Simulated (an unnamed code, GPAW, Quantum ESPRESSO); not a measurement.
# Angle-resolved view of monolayer VCl2O, part 4 of 9

How far below the vacuum do the levels of monolayer VCl2O lie, and where along the normal do they sit?

unnamed code, Quantum ESPRESSO 7.5 and GPAW 26.7.0; DFT, LDA+U, plane-wave PAW, default files, scalar-relativistic (the session's first sound run).

So far, ionisation potential, upper face (eV): step 3 (relaxing the atoms) 7.66; step 4 (layer-resolved bands, DOS and potential) 7.65.

### 5. With PBEsol

This step: DFT, PBEsol+U, plane-wave PAW, default files, scalar-relativistic (unnamed code).

The run is repeated with PBEsol on the same cell, to see how much the levels hang on the functional.

input.yaml reads:

```yaml
crystal:
  lattice:
    - [3.6084071772, 0.0, 0.0]
    - [0.0, 3.3582413532, 0.0]
    - [0.0, 0.0, 18.3096771958]
  atoms:
    - { symbol: Cl, position: [0.4983542681, 0.0, 0.5887999373] }
    - { symbol: V, position: [0.4367429434, 0.5, 0.5], spin: 2.0 }
    - { symbol: O, position: [0.9818632705, 0.5, 0.5] }
    - { symbol: Cl, position: [0.4983542681, 0.0, 0.4112000627] }
magnetization:
  spin_polarized: true
kpoints:
  mp_grid: { grid: [8, 8, 1] }
scf:
  occupations: { method: fermi_dirac, width: 0.02 }
  n_extra_bands: 8
hamiltonian:
  xc: pbesol
  pseudopotentials: { kind: paw }
  hubbard: [{ species: V, l: d, u_eff: 3.25 }]
output:
  forces: true
  write_potential: true
  volumetric_format: []
  eigenstates:
    kpoints:
      - [0.5, 0.0, 0.0]
      - [0.45833333, 0.0, 0.0]
      - [0.41666667, 0.0, 0.0]
      - [0.375, 0.0, 0.0]
      - [0.33333333, 0.0, 0.0]
      - [0.29166667, 0.0, 0.0]
      # [... 40 more points ...]
      - [0.5, 0.08333333, 0.0]
      - [0.5, 0.04166667, 0.0]
    e_range: [-8.0, 6.0]
    unfold:
      supercell_matrix: [[1, 0, 0], [0, 1, 0], [0, 0, 1]]
      layers:
        axis: 3
        edges: [0.192737, 0.4334, 0.46723, 0.53277, 0.566599, 0.807263]
```

On the command line:

```sh
> dft run input.yaml --threads 4 --pin off --max-ram 12288MiB --backend cpu --events-out ev --progress --plain --runs-dir out
```

Numbers of over 12 decimals in the logs are rounded to 6 here.

Output:

```text
[...]
Crystal: 4 atoms, lattice volume = 221.875 Å³
Basis set: ecut = 420 eV, 4331 PW (Γ), exchange–correlation on 50×48×250 points (8 copies of the dense FFT grid, shifted against one another)
Bands: 25, of which v1, the nominal top of the filled ones, is band 17 counted from 1 (16 counted from 0)
Symmetry: 4 space group operations
[...]
k-points: 25 of 64 (time reversal used)
[...]
Starting moments: Σ|m| = 2 μB on 1 of 4 sites
[...]
SCF iter   1: F=—  HF=-5570.558157 eV  |F-HF|=—  |Δ(HF+E_count)|=         —  Δρ=4.76e-2 (↑4.76e-2 ↓3.37e-2)  dr2=1.24e1  dr2_m=7.82e-1  M=1.000 μB ∫|m|=1.482 μB  β_m=0.30  ethr=3.10e-3  ⟨swp⟩=8.6  Hψ=7252  notcnv=0
[...]
SCF iter  15: F=-5568.861581 eV  HF=-5568.861581 eV  |F-HF|=1.88e-9  |Δ(HF+E_count)|=   3.59e-8  Δρ=1.09e-6 (↑1.09e-6 ↓6.65e-7)  dr2=3.49e-9  dr2_m=7.02e-10  M=1.000 μB ∫|m|=1.411 μB  ethr=1.66e-10  ⟨swp⟩=7.1  Hψ=7403  notcnv=0
SCF 1 converged in 15 iterations: F = -5568.861581 eV  dr2 = 3.49e-9
[...]
SCF converged after 15 iterations
Magnetization: 1.0000 μB (17.0000 up, 16.0000 down)
Absolute magnetization: 1.4102 μB (∫|ρ↑−ρ↓|, with the PAW one-centre terms)
[...]
Per-site moments (μB) at R_I (Å): [(-0.019721, 0.968490), (0.742254, 0.677074), (-0.115681, 0.677074), (-0.019721, 0.968490)]
Free energy (F): -5568.861581 eV
[...]
Internal energy: -5568.861581 eV  (E = F + TS)
E sigma→0 (E₀):  -5568.861581 eV
Fermi energy:    -2.816688 eV
[...]
--- Forces (eV/Å), atoms counted from 1 ---
  atom   1  Cl     0.00840643     0.00000000     0.37856661
  atom   2  V      0.09306344     0.00000000    -0.00000000
  atom   3  O     -0.10991489     0.00000000     0.00000000
  atom   4  Cl     0.00840643     0.00000000    -0.37856661
  max |Σ_I F_I| component: 3.86e-5 eV/Å
--- Band table (eV; the first three rows and the last of 50) ---
  k-point 0 ↑: bands = [... 13 lower, -4.6798, -4.5108, -4.3136, -3.8538, -1.7799, -1.3315, 0.0334, 0.0746, ... 4 higher]
  k-point 1 ↑: bands = [... 13 lower, -4.8737, -4.3485, -3.9969, -3.9763, -1.7332, -1.3921, -0.1290, 0.0910, ... 4 higher]
  k-point 2 ↑: bands = [... 13 lower, -4.7350, -4.3362, -4.1994, -3.7608, -1.5850, -1.5366, -0.2300, 0.0684, ... 4 higher]
  k-point 24 ↓: bands = [... 13 lower, -5.6935, -5.1338, -4.1650, 0.7913, 0.8231, 0.9126, 0.9520, 2.3898, ... 4 higher]
Occupation matrices written to <dir>
```

It took 13 s on 4 threads of AMD EPYC 9R14 (Zen 4), shared host; peak memory 0.83 GiB.

This step gave:

```
free energy                                                         : -5568.8616 eV
Fermi energy                                                        : -2.817 eV
absolute magnetization                                              : 1.410 μB
site moments                                                        : -0.01972, 0.7423, -0.1157, -0.01972 μB
gap on the k-mesh                                                   : 1.830 eV
ionisation potential, upper face                                    : 7.551 eV
upper vacuum level less the lowest empty level (Kohn–Sham affinity) : 5.721 eV
ionisation potential, lower face                                    : 7.551 eV
```

A(k,E), total, spin up over k along the path and E. Zero: valence-band maximum.

Ten even steps from '0' (0.04 eV⁻¹) to '9' (3.57 eV⁻¹), each cell a mean:
```
111113100000001123322222111111
985334555444444454335788887789
236521223344333311255322234332
001353111111111113621000000000
000025544455544454100000000000
000001233333333321000000000000
000000000000001100000000000000
000000000000000000000000000000
001111122222222211111111122110
445557767886667798666665433554
888888998667776644432223565458
555776667755666643234444446665
455434577667667776654444322554
666667999854433465678876324446
332235322464211124222344674343
112442100126766666744445777521
665442222233444444675444456666
222422222110012333344443211112
113100000000000000023211111111
320000000000000000001333333333
000000000000000000000000000000
000000000000000000000000000000
```
Columns: k along the path (Å⁻¹) from 0 to 3.61; rows upwards: E (eV) from -6.76 to 4.67.

Peaks of A(k,E) at the labelled points: for each region the eleven nearest the zero at most, each over 6 % of that point's highest, and the highest may be left out; weight and spread sum the levels within three half widths or 0.3 eV, so near peaks share levels. Peaks of the spectral function, the first 40 of 106 rows:

| point | weight on | E (eV) | A (1/eV) | weight near the peak | rms spread of levels (eV) |
| --- | --- | --- | --- | --- | --- |
| X | total | -5.44 | 2.859 | 2 | 0.086 |
| X | total | -4 | 4.985 | 3 | 0.034 |
| X | total | -3.2 | 2.536 | 2 | 0.266 |
| X | total | -2.6 | 4.262 | 6 | 0.268 |
| X | total | -2.06 | 6.344 | 5 | 0.212 |
| X | total | -1.12 | 4.906 | 5 | 0.195 |
| X | total | -0.78 | 6.139 | 7 | 0.283 |
| X | total | 3.46 | 2.52 | 4 | 0.22 |
| X | total | 3.9 | 5.277 | 5 | 0.305 |
| X | total | 4.66 | 3.936 | 3 | 0.157 |
| X | top | -4 | 0.793 | 0.471 | 0.033 |
| X | top | -3.22 | 0.547 | 0.269 | 0.105 |
| X | top | -2.06 | 1.935 | 1.286 | 0.095 |
| X | top | -1.12 | 1.529 | 1.53 | 0.184 |
| X | top | -0.82 | 1.862 | 2.096 | 0.282 |
| X | top | 3.88 | 0.373 | 0.434 | 0.35 |
| X | top | 4.36 | 0.323 | 0.366 | 0.268 |
| X | middle | -5.44 | 2.49 | 1.801 | 0.086 |
| X | middle | -4 | 2.148 | 1.283 | 0.034 |
| X | middle | -2.64 | 2.916 | 2.534 | 0.291 |
| X | middle | -0.68 | 1.265 | 1.237 | 0.234 |
| X | middle | -0.48 | 1.25 | 1.102 | 0.154 |
| X | middle | 3.92 | 4.015 | 3.497 | 0.279 |
| X | middle | 4.68 | 3.268 | 2.365 | 0.146 |
| Γ | total | -4.24 | 1.872 | 1 | 0 |
| Γ | total | -3.48 | 2.092 | 1 | 0 |
| Γ | total | -2.2 | 9.285 | 8 | 0.154 |
| Γ | total | -0.78 | 6.842 | 8 | 0.296 |
| Γ | total | 2 | 2.193 | 2 | 0.224 |
| Γ | total | 2.44 | 2.478 | 3 | 0.367 |
| Γ | total | 3.24 | 4.166 | 5 | 0.363 |
| Γ | total | 3.8 | 3.977 | 5 | 0.409 |
| Γ | total | 4.38 | 2.922 | 4 | 0.329 |
| Γ | top | -4.24 | 0.346 | 0.182 | 0 |
| Γ | top | -3.48 | 0.467 | 0.24 | 0 |
| Γ | top | -2.2 | 1.457 | 1.185 | 0.146 |
| Γ | top | -0.76 | 1.829 | 2.133 | 0.3 |
| Γ | top | 2.42 | 0.215 | 0.155 | 0.272 |
| Γ | top | 3.26 | 0.337 | 0.432 | 0.313 |
| Γ | top | 3.82 | 0.486 | 0.569 | 0.405 |

From the valence-band maximum. Planar mean, electrostatic potential against z:

z (Å), planar mean, electrostatic potential (eV) and a bar from the least value:
```
        0       7.55 ##############################
        1       7.55 ##############################
        2       7.55 ##############################
        3       7.55 ##############################
        4       7.55 ##############################
        5       7.54 ##############################
        6       7.36 ##############################
        7       1.69 ###################
        8      -0.82 ##############
        9      -8.52 
       10       0.27 ################
       11      -1.79 #############
       12       6.99 #############################
       13       7.53 ##############################
       14       7.55 ##############################
       15       7.55 ##############################
       16       7.55 ##############################
       17       7.55 ##############################
       18       7.55 ##############################
```

Levels are drawn here with a half width of 0.2 eV, so heights of A(k,E) don't compare between steps with other widths.

Side by side:

| quantity | this run | base run | difference |
| --- | --- | --- | --- |
| ionisation potential, upper face (eV) | 7.5513 | 7.6467 | -0.0954 |
| upper vacuum level less the lowest empty level (Kohn–Sham affinity) (eV) | 5.7215 | 5.9601 | -0.239 |
| gap on the k-mesh (eV) | 1.8298 | 1.6866 | 0.143 |

One result that differs is the gap on the k-mesh, 1.83 eV against 1.69 eV.

The cell carries a net spin moment of 1.00 μB and an absolute one of 1.41 μB.

[end of part 4 of 9]

[Logs are printed without paths, hosts, clocks, repeated set-up lines and the standing remarks that a program may print on its own settings, such as how far it seeks lower states.]

[Hosts, paths, dates, database ids (printed as entryN), source tags and the programs' standing remarks are cut or masked in the printed files.]

[Maps of the electrostatic potential energy from the unnamed code leave out the sawtooth potential of an applied field or a dipole correction, so their vacuum need not be flat; work functions include it.]
